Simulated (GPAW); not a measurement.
# O K ELNES/XANES of ScHO2 (R-3m) from DFT

Aim: the near-edge shape at the O K edge of ScHO2 (R-3m), and what the core hole does to it.

Method: X-ray absorption from dipole matrix elements to empty bands, plane-wave PAW LDA, in GPAW 26.7.0.

**1. The starting structure**

It takes space group R-3m (No. 166, trigonal). Conventional cell: a = 3.233 Å, b = 3.233 Å, c = 13.593 Å, α = 90.00°, β = 90.00°, γ = 120.00°. Nearest to Sc lie 6 O at 2.14 Å. O has 1 H at 1.22 Å and 3 Sc at 2.14 Å nearest. Nearest to H lie 2 O at 1.22 Å. Farther neighbours and most contacts between anions are not listed.

**2. The field without a hole**

The ground state comes first: it tells whether the system has a gap, which decides how the excited electron is treated.

The input, scf.py:

```python
import numpy as np
from ase import Atoms
from ase.parallel import parprint, paropen
from gpaw import GPAW, PW, FermiDirac, Mixer, MixerDif, setup_paths
from gpaw.test import gen
setup_paths.insert(0, '.')
gen('O', name='nch1s', xcname='LDA', corehole=(1, 0, 0), write_xml=True)
from gpaw.mpi import world
world.barrier()

atoms = Atoms('ScO2H',
    cell=[[1.61658904, 0.93333812, 4.53092416],
     [-1.61658904, 0.93333812, 4.53092416],
     [0, -1.86667624, 4.53092416]],
    scaled_positions=[[0, 0, 0],
     [0.410299, 0.410299, 0.410299],
     [0.589701, 0.589701, 0.589701],
     [0.5, 0.5, 0.5]],
    pbc=True)
atoms.calc = calc = GPAW(legacy_gpaw=True, mode=PW(500), xc='LDA', setups={1: 'nch1s'},
    kpts={'size': (9, 9, 9), 'gamma': True}, occupations=FermiDirac(0.05),
    charge=0, mixer=Mixer(0.1, 5, 50), maxiter=150,
    convergence={'density': 0.0001}, txt='scf.txt')
energy = atoms.get_potential_energy() + calc.get_reference_energy()
ef = calc.get_fermi_level()
out = dict(energy=energy, fermi=ef, forces=atoms.get_forces().tolist())
parprint(f'all-electron energy {energy:.4f} eV, Fermi level {ef:.4f} eV')
ev = np.array([[calc.get_eigenvalues(k, s) for k in range(len(calc.get_ibz_k_points()))] for s in range(calc.get_number_of_spins())])
out['homo'], out['lumo'], out['counts'] = ev[ev < ef].max(), ev[ev > ef].min(), sorted(set((ev < ef).sum((0, 2)).tolist()))
out['filled'] = (ev[:, 0] < ef).sum(1).tolist()
import json
with paropen('out.json', 'w') as f:
    json.dump(out, f)
```

Launch:

```sh
> OMP_NUM_THREADS=1 mpirun -n 4 gpaw python scf.py
```

Numbers of over 12 decimals in the logs are rounded to 6 here.

Output:

```text
Input parameters:
  convergence: {density: 0.0001}
  kpts: {gamma: True,
         size: (9, 9, 9)}
  maxiter: 150
  mixer: {backend: pulay,
          beta: 0.1,
          method: separate,
          nmaxold: 5,
          weight: 50}
  mode: {ecut: 500.0,
         name: pw}
  occupations: {fixmagmom: False,
                name: fermi-dirac,
                width: 0.05}
  setups: {1: nch1s}

Initialize ...

[... PAW data sets ...]

Reference energy: -24809.573307  # eV

Spin-paired calculation

[... convergence settings ...]
Symmetries present (total): 2
  [... symmetry matrices ...]

729 k-points: 9 x 9 x 9 Monkhorst-Pack grid
205 k-points in the irreducible part of the Brillouin zone
       k-points in crystal coordinates                weights
   0:     0.00000000    0.00000000    0.00000000          1/729
   1:     0.00000000    0.00000000    0.11111111          2/729
   2:     0.00000000    0.00000000    0.22222222          2/729
   3:     0.00000000    0.00000000    0.33333333          2/729
   4:     0.00000000    0.00000000    0.44444444          2/729
   5:     0.11111111   -0.11111111    0.00000000          2/729
   6:     0.11111111   -0.11111111    0.11111111          4/729
   7:     0.11111111   -0.11111111    0.22222222          4/729
   8:     0.11111111   -0.11111111    0.33333333          4/729
   9:     0.11111111   -0.11111111    0.44444444          4/729
          ...
 204:     0.44444444    0.44444444    0.44444444          2/729

Wave functions: Plane wave expansion
  Cutoff energy: 500.000 eV
  Number of coefficients (min, max): 1022, 1051
  Pulay-stress correction: 0.000000 eV/Ang^3 (de/decut=0.000000)
  Using FFTW library
  Wavefunction extrapolation:
    Improved wavefunction reuse through dual PAW basis

Occupation numbers: Fermi-Dirac:
  width: 0.0500  # eV

Eigensolver
   Davidson(niter=2)

Densities:
  Coarse grid: 27*27*27 grid
  Fine grid: 54*54*54 grid
  Total Charge: 0.000000

Density mixing:
  Method: separate
  Backend: pulay
  Linear mixing parameter: 0.1
  old densities: 5
  Width of damping distribution: 1.1
  Damping of long wavelength oscillations: 50

[... Hamiltonian set-up ...]
Number of atoms: 4
Number of atomic orbitals: 22
Number of bands in calculation: 19
Number of valence electrons: 24
Bands to converge: occupied

... initialized

Initializing position-dependent things.

Density initialized from atomic densities
Creating initial wave functions:
  19 bands from LCAO basis set

       O

       H

       O

       Sc

Atomic positions and initial magnetic moments

Positions:
   0 Sc     0.000000    0.000000    0.000000    ( 0.0000,  0.0000,  0.0000)
   1 O     -0.000000   -0.000000    5.577101    ( 0.0000,  0.0000,  0.0000)
   2 O      0.000000   -0.000000    8.015672    ( 0.0000,  0.0000,  0.0000)
   3 H      0.000000    0.000000    6.796386    ( 0.0000,  0.0000,  0.0000)

Unit cell:
           periodic     x           y           z      points  spacing
  1. axis:    yes    1.616589    0.933338    4.530924    27     0.1016
  2. axis:    yes   -1.616589    0.933338    4.530924    27     0.1016
  3. axis:    yes    0.000000   -1.866676    4.530924    27     0.1016

  Lengths:   4.900383   4.900383   4.900383
  Angles:   38.524240  38.524240  38.524240

Effective grid spacing dv^(1/3) = 0.1277

iter:   1   -33.408968
iter:   2   -31.912731   -0.25  -0.92
iter:   3   -30.509604   -0.24  -1.03
iter:   4   -30.619572   -1.01  -1.37
iter:   5   -30.528166   -1.35  -1.37
iter:   6   -30.477557   -1.43  -1.73
iter:   7   -30.462406   -1.93  -2.05
iter:   8   -30.460877   -2.78  -2.31
iter:   9   -30.459621c  -2.93  -2.68
iter:  10   -30.459861c  -3.79  -2.96
iter:  11   -30.459705c  -4.04  -3.05
iter:  12   -30.459705c  -4.32  -3.46
iter:  13   -30.459704c  -4.77  -3.56
iter:  14   -30.459704c  -5.30  -3.63
iter:  15   -30.459704c  -5.72  -3.77
iter:  16   -30.459704c  -6.22  -4.00
iter:  17   -30.459704c  -6.65  -4.16c
iter:  18   -30.459704c  -7.12  -4.24c
iter:  19   -30.459703c  -7.77c -4.71c

Converged after 19 iterations.

Dipole moment: (0.000000, 0.000000, -0.000000) |e|*Ang

Energy contributions relative to reference atoms: (reference = -24809.573307)

Kinetic:        +16.735642
Potential:      -20.512943
External:        +0.000000
XC:             -26.837667
Entropy (-ST):   -0.000000
Local:           +0.155265
SIC:             +0.000000
--------------------------
Free energy:    -30.459703
Extrapolated:   -30.459703

Showing only first 2 kpts
 Kpt  Band  Eigenvalues  Occupancy
  0    10      2.19570    2.00000
  0    11      2.60236    2.00000
  0    12      7.24318    0.00000
  0    13      7.45480    0.00000

  1    10      2.09559    2.00000
  1    11      2.66538    2.00000
  1    12      7.29602    0.00000
  1    13      7.51199    0.00000

Fermi level: 3.91793

Gap: 3.871 eV
Transition (v -> c):
  (s=0, k=5, n=11, [0.11, -0.11, 0.00]) -> (s=0, k=168, n=12, [0.44, 0.00, 0.44])
Direct/indirect transitions are different
Direct gap: 4.296 eV
Transition at: (s=0, k=6, n=11, [0.11, -0.11, 0.11])

Forces in eV/Ang:
  0 Sc    0.00000   -0.00000   -0.00000
  1 O     0.00000   -0.00000   -0.46903
  2 O     0.00000    0.00000    0.46903
  3 H     0.00000    0.00000    0.00000
Scalar-relativistic atomic LDA calculation for O (Oxygen, Z=8)
Core hole in 1s state (1s occupation: 2.0)
300 radial gridpoints.
|------------------------------------------------|
|------------------------------------------------|
[... the atom generator's iteration count ...]

Energy contributions:
-------------------------
Kinetic:      +74.266897
XC:            -7.772280
Potential:   -141.018865
-------------------------
Total:        -74.524248

state      eigenvalue         ekin         rmax
-----------------------------------------------
1s^2.0 :   -18.772897    28.821965        0.130
2s^2.0 :    -0.872866     3.204810        0.874
2p^4.0 :    -0.337925     2.553337        0.813
-----------------------------------------------
(units: Bohr and Hartree)

Generating PAW setup
Kinetic energy of the core from tauc = 57.689706
Cutoffs:
rc(s)=1.300
rc(p)=1.130
rc(d)=1.170
rc(vbar)=1.300
rc(comp)=1.260
rc(nct)=1.300

Kinetic energy of the core states: 57.643930
Charge: 0.0
Core electrons: 2.0
Valence electrons: 6.0
Pseudo-core charge: 0.000776
Shape function alpha=6.299
Pseudo-electron charge 5.666261
state    eigenvalue         norm
--------------------------------
2s(2) :    -0.872866     1.079797
*s    :     0.127134
2p(4) :    -0.337925     0.876472
*p    :     0.662075
*d    :     0.000000
--------------------------------

Diagonalizing with gridspacing h=0.050

state   all-electron     PAW
-------------------------------
2s:      -0.872866    -0.873954
2p:      -0.337925    -0.341740
*d:                    0.050276
*f:                    0.077289
-------------------------------
all-electron energy -24840.0330 eV, Fermi level 3.9179 eV
```

It took 2.1 min on 4 MPI ranks of Intel Xeon Platinum 8259CL at 2.50GHz (Skylake/Cascade Lake), shared host; peak memory 0.23 GiB.

The mesh shows a gap of 3.87 eV, so the hole is first treated in a charged cell, without the excited electron.

**3. Spectrum without a core hole, O atom 2**

Without a hole the spectrum is the empty density of states of the right symmetry on the absorber, weighted by matrix elements. It needs only the small cell and serves as the baseline. The data set with a hole of occupation 0 only carries the core orbital.

The absorber has 1 H at 1.22 Å and 3 Sc at 2.14 Å (distorted tetrahedral, site symmetry 3m).

The input, xas.py:

```python
import numpy as np
from ase import Atoms
from ase.parallel import parprint, paropen
from gpaw import GPAW, PW, FermiDirac, Mixer, MixerDif, setup_paths
from gpaw.test import gen
setup_paths.insert(0, '.')
gen('O', name='nch1s', xcname='LDA', corehole=(1, 0, 0), write_xml=True)
from gpaw.mpi import world
world.barrier()

atoms = Atoms('ScO2H',
    cell=[[1.61658904, 0.93333812, 4.53092416],
     [-1.61658904, 0.93333812, 4.53092416],
     [0, -1.86667624, 4.53092416]],
    scaled_positions=[[0, 0, 0],
     [0.410299, 0.410299, 0.410299],
     [0.589701, 0.589701, 0.589701],
     [0.5, 0.5, 0.5]],
    pbc=True)
atoms.calc = calc = GPAW(legacy_gpaw=True, mode=PW(500), xc='LDA', setups={1: 'nch1s'},
    kpts={'size': (9, 9, 9), 'gamma': True}, occupations=FermiDirac(0.02),
    charge=0, mixer=Mixer(0.1, 5, 50), maxiter=150,
    convergence={'density': 0.0001}, txt='scf.txt')
energy = atoms.get_potential_energy() + calc.get_reference_energy()
ef = calc.get_fermi_level()
out = dict(energy=energy, fermi=ef, forces=atoms.get_forces().tolist())
parprint(f'all-electron energy {energy:.4f} eV, Fermi level {ef:.4f} eV')
ev = np.array([[calc.get_eigenvalues(k, s) for k in range(len(calc.get_ibz_k_points()))] for s in range(calc.get_number_of_spins())])
out['homo'], out['lumo'], out['counts'] = ev[ev < ef].max(), ev[ev > ef].min(), sorted(set((ev < ef).sum((0, 2)).tolist()))
out['filled'] = (ev[:, 0] < ef).sum(1).tolist()

from ase.units import Ha
from gpaw.xas import dipole_matrix_elements
nb = int(calc.get_number_of_electrons() / 2) + 33
top = nb
nscf = calc.fixed_density(kpts={'size': (7, 7, 7), 'gamma': True},
    convergence={'eigenstates': 1.0}, txt='nscf.txt')
nscf.diagonalize_full_hamiltonian(nbands=nb)
cell = atoms.cell.array
ops = [cell.T @ U.T @ np.linalg.inv(cell.T) for U in nscf.wfs.kd.symmetry.op_scc]
filled = [12]  # bands filled in the ground state, by spin
E = np.arange(-25, 34, 0.1)
fwhm = np.interp(E, [4, 25], [0.9, 3.5])
Y, X, zero, highest = 0, 0, 1e9, 1e9
for spin in range(nscf.get_number_of_spins()):
    wfs = nscf.wfs
    A = dipole_matrix_elements(wfs.setups[1])
    eps = np.zeros((wfs.kd.nibzkpts, nb))
    d = np.zeros((3, A.shape[1], wfs.kd.nibzkpts, nb), complex)
    for kpt in wfs.kpt_u:
        if kpt.s == spin and 1 in kpt.P_ani:
            eps[kpt.k] = kpt.eps_n * Ha
            d[:, :, kpt.k] = (kpt.weight * wfs.nspins / 2) ** 0.5 * np.inner(A, kpt.P_ani[1])
    world.sum(eps)
    world.sum(d)
    T = np.einsum('amkn,bmkn->abkn', d, d.conj()).real
    T = sum(np.einsum('ai,ijkn,bj->abkn', R, T, R) for R in ops) / len(ops)
    empty = np.ones_like(eps, bool) & (np.arange(nb) >= filled[spin])
    zero, highest = min(zero, eps[empty].min()), min(highest, eps[:, top - 1].min())
    lines = [(eps, T, empty)] if spin == 0 else lines + [(eps, T, empty)]
for eps, T, empty in lines:
    f = np.einsum('aakn->akn', T).reshape(3, -1)
    x = eps.ravel() - zero
    w = np.interp(x, E, fwhm) / 2.35482
    g = np.exp(-0.5 * ((E[:, None] - x) / w) ** 2) / (w * (2 * np.pi) ** 0.5)
    Y = Y + (f * empty.ravel()) @ g.T
    X = X + (f * ~empty.ravel()) @ g.T
out.update(E=E.round(2).tolist(), xas=Y.tolist(), xes=X.tolist(), zero=zero, valid=highest - zero, nk=len(eps), nb=nb)
for i in range(0, len(E), 10):
    parprint(f'{E[i]:7.2f}', *(f'{v:10.3e}' for v in Y[:, i]))
import json
with paropen('out.json', 'w') as f:
    json.dump(out, f)
```

Launch:

```sh
> OMP_NUM_THREADS=1 mpirun -n 4 gpaw python xas.py
```

Output:

```text
Input parameters:
  convergence: {density: 0.0001}
  kpts: {gamma: True,
         size: (9, 9, 9)}
  maxiter: 150
  mixer: {backend: pulay,
          beta: 0.1,
          method: separate,
          nmaxold: 5,
          weight: 50}
  mode: {ecut: 500.0,
         name: pw}
  occupations: {fixmagmom: False,
                name: fermi-dirac,
                width: 0.02}
  setups: {1: nch1s}

Initialize ...

[...]
*p    :     0.662075
*d    :     0.000000
--------------------------------

Diagonalizing with gridspacing h=0.050

state   all-electron     PAW
-------------------------------
2s:      -0.872866    -0.873954
2p:      -0.337925    -0.341740
*d:                    0.050276
*f:                    0.077289
-------------------------------
all-electron energy -24840.0330 eV, Fermi level 3.4179 eV
[...]
32.00  6.885e-05  6.885e-05  6.941e-05
  33.00  5.917e-05  5.917e-05  7.193e-05
[key lines of the parts left out:]
Converged after 19 iterations.
Dipole moment: (0.000000, 0.000000, -0.000000) |e|*Ang
Free energy:    -30.459703
Fermi level: 3.41793
```

Wall time 3.2 min (4 MPI ranks); peak memory 0.4 GiB.

The O K spectrum, O atom 2, no core hole (energy from the lowest empty level; intensity scaled to a mean of 1 over the first 20 eV; polarised curves are means over the symmetry-equivalent atoms):

| E (eV) | isotropic | ε ⊥ c | ε ∥ c |
| --- | --- | --- | --- |
| -2.0 | 0.00 | 0.00 | 0.00 |
| -1.0 | 0.00 | 0.00 | 0.00 |
| 0.0 | 0.32 | 0.25 | 0.45 |
| 1.0 | 1.20 | 1.19 | 1.21 |
| 2.0 | 0.69 | 0.78 | 0.51 |
| 3.0 | 0.85 | 0.94 | 0.68 |
| 4.0 | 1.73 | 2.15 | 0.89 |
| 5.0 | 0.68 | 0.74 | 0.56 |
| 6.0 | 1.12 | 1.35 | 0.66 |
| 7.0 | 0.94 | 1.20 | 0.43 |
| 8.0 | 0.87 | 1.04 | 0.54 |
| 9.0 | 0.96 | 0.82 | 1.23 |
| 10.0 | 1.44 | 0.83 | 2.67 |
| 11.0 | 1.89 | 0.97 | 3.72 |
| 12.0 | 1.81 | 1.16 | 3.11 |
| 13.0 | 1.18 | 0.88 | 1.80 |
| 14.0 | 0.82 | 0.72 | 1.00 |
| 15.0 | 0.82 | 0.83 | 0.80 |
| 16.0 | 0.80 | 0.85 | 0.71 |
| 17.0 | 0.61 | 0.60 | 0.64 |
| 18.0 | 0.45 | 0.39 | 0.56 |
| 19.0 | 0.45 | 0.44 | 0.48 |
| 20.0 | 0.53 | 0.57 | 0.45 |
| 21.0 | 0.56 | 0.61 | 0.46 |
| 22.0 | 0.54 | 0.58 | 0.45 |
| 23.0 | 0.51 | 0.56 | 0.42 |
| 24.0 | 0.51 | 0.58 | 0.37 |
| 25.0 | 0.53 | 0.62 | 0.35 |
| 26.0 | 0.61 | 0.73 | 0.36 |
| 27.0 | 0.72 | 0.89 | 0.38 |
| 28.0 | 0.83 | 1.05 | 0.40 |
| 29.0 | 0.90 | 1.13 | 0.43 |
| 30.0 | 0.88 | 1.06 | 0.52 |
| 31.0 | 0.82 | 0.90 | 0.64 |
| 32.0 | 0.75 | 0.75 | 0.75 |

Main maxima below 24 eV (height): 1.4 eV (1.39), 3.7 eV (2.21), 5.9 eV (1.13), 11.4 eV (1.94) and 20.9 eV (0.56). A K edge sees empty p states; the first features are O p mixed into the empty d states of the Sc neighbours, and the broad ones above probably into the cations' higher empty bands.

The same matrix elements for filled bands give the O K emission of O atom 2 (ground-state approximation; energy from the lowest empty level, largest value 1):

| E (eV) | emission |
| --- | --- |
| -24.00 | 0.00 |
| -23.25 | 0.00 |
| -22.50 | 0.00 |
| -21.75 | 0.00 |
| -21.00 | 0.00 |
| -20.25 | 0.00 |
| -19.50 | 0.00 |
| -18.75 | 0.00 |
| -18.00 | 0.00 |
| -17.25 | 0.00 |
| -16.50 | 0.00 |
| -15.75 | 0.00 |
| -15.00 | 0.00 |
| -14.25 | 0.00 |
| -13.50 | 0.00 |
| -12.75 | 0.00 |
| -12.00 | 0.00 |
| -11.25 | 0.00 |
| -10.50 | 0.01 |
| -9.75 | 0.16 |
| -9.00 | 0.29 |
| -8.25 | 0.03 |
| -7.50 | 0.09 |
| -6.75 | 0.50 |
| -6.00 | 0.88 |
| -5.25 | 0.94 |
| -4.50 | 0.78 |
| -3.75 | 0.16 |
| -3.00 | 0.00 |
| -2.25 | 0.00 |
| -1.50 | 0.00 |
| -0.75 | 0.00 |
| 0.00 | 0.00 |
| 0.75 | 0.00 |
| 1.50 | 0.00 |
| 2.25 | 0.00 |
| 3.00 | 0.00 |

Emission maxima: -9.2 eV (0.32) and -5.0 eV (1.00).

**4. Supercell without a hole, the energy reference**

The photon energy needs a difference of total energies, so the cell and mesh of the coming hole run are first run without a hole.

scf.py: that of step 2 with these lines changed.

```diff
@@ -10,13 +10,37 @@
 
-atoms = Atoms('ScO2H',
-    cell=[[1.61658904, 0.93333812, 4.53092416],
-     [-1.61658904, 0.93333812, 4.53092416],
-     [0, -1.86667624, 4.53092416]],
+atoms = Atoms('Sc7O14H7',
+    cell=[[-3.23317809, -3.73335248, -4.53092416],
+     [-4.84976713, 0.93333812, 4.53092416],
+     [-1.61658904, 4.6666906, -4.53092416]],
     scaled_positions=[[0, 0, 0],
-     [0.410299, 0.410299, 0.410299],
-     [0.589701, 0.589701, 0.589701],
-     [0.5, 0.5, 0.5]],
+     [0.28571429, 0.42857143, 0.14285714],
+     [0.85714286, 0.28571429, 0.42857143],
+     [0.42857143, 0.14285714, 0.71428571],
+     [0.57142857, 0.85714286, 0.28571429],
+     [0.14285714, 0.71428571, 0.57142857],
+     [0.71428571, 0.57142857, 0.85714286],
+     [0.589701, 0.410299, 0.589701],
+     [0.87541529, 0.83887043, 0.73255814],
+     [0.44684386, 0.69601329, 0.01827243],
+     [0.01827243, 0.55315614, 0.30398671],
+     [0.16112957, 0.26744186, 0.87541529],
+     [0.73255814, 0.12458471, 0.16112957],
+     [0.30398671, 0.98172757, 0.44684386],
+     [0.410299, 0.589701, 0.410299],
+     [0.69601329, 0.01827243, 0.55315614],
+     [0.26744186, 0.87541529, 0.83887043],
+     [0.83887043, 0.73255814, 0.12458471],
+     [0.98172757, 0.44684386, 0.69601329],
+     [0.55315614, 0.30398671, 0.98172757],
+     [0.12458471, 0.16112957, 0.26744186],
+     [0.5, 0.5, 0.5],
+     [0.78571429, 0.92857143, 0.64285714],
+     [0.35714286, 0.78571429, 0.92857143],
+     [0.92857143, 0.64285714, 0.21428571],
+     [0.07142857, 0.35714286, 0.78571429],
+     [0.64285714, 0.21428571, 0.07142857],
+     [0.21428571, 0.07142857, 0.35714286]],
     pbc=True)
-atoms.calc = calc = GPAW(legacy_gpaw=True, mode=PW(500), xc='LDA', setups={1: 'nch1s'},
-    kpts={'size': (9, 9, 9), 'gamma': True}, occupations=FermiDirac(0.05),
+atoms.calc = calc = GPAW(legacy_gpaw=True, mode=PW(500), xc='LDA', setups={7: 'nch1s'},
+    kpts={'size': (3, 3, 3), 'gamma': True}, occupations=FermiDirac(0.02),
     charge=0, mixer=Mixer(0.1, 5, 50), maxiter=150,
```

Launch:

```sh
> OMP_NUM_THREADS=1 mpirun -n 4 gpaw python scf.py
```

Output:

```text
Input parameters:
  convergence: {density: 0.0001}
  kpts: {gamma: True,
         size: (3, 3, 3)}
  maxiter: 150
  mixer: {backend: pulay,
          beta: 0.1,
          method: separate,
          nmaxold: 5,
          weight: 50}
  mode: {ecut: 500.0,
         name: pw}
  occupations: {fixmagmom: False,
                name: fermi-dirac,
                width: 0.02}
  setups: {7: nch1s}

Initialize ...

[...]
2s(2) :    -0.872866     1.079797
*s    :     0.127134
2p(4) :    -0.337925     0.876472
*p    :     0.662075
*d    :     0.000000
--------------------------------

Diagonalizing with gridspacing h=0.050

state   all-electron     PAW
-------------------------------
2s:      -0.872866    -0.873954
2p:      -0.337925    -0.341740
*d:                    0.050276
*f:                    0.077289
-------------------------------
all-electron energy -173880.2486 eV, Fermi level 3.6547 eV
[key lines of the parts left out:]
Converged after 36 iterations.
Dipole moment: (0.000000, -0.000000, -0.000000) |e|*Ang
Free energy:   -213.235448
Fermi level: 3.65466
```

Wall time 5.2 min (4 MPI ranks); peak memory 0.45 GiB.

Reference energy: -173880.249 eV with the cores included.

(Part 1 of 3 ends here.)

[Banner, clock and machine lines of the logs are left out without a mark of their own.]

[Logs are printed without paths, hosts, clocks, repeated set-up lines and the standing remarks that a program may print on its own settings, such as how far it seeks lower states.]

[Hosts, paths, dates, database ids (printed as entryN), source tags and the programs' standing remarks are cut or masked in the printed files.]

[Lists of maxima count a maximum above −3 eV only where it reaches 4 % of the highest in the window and stands out from its surroundings by 2 % of it (1.5 % where it reaches 55 %); shoulders and weaker maxima are passed over, and of the rest the first, up to two pre-edge ones and the few strongest are named.]
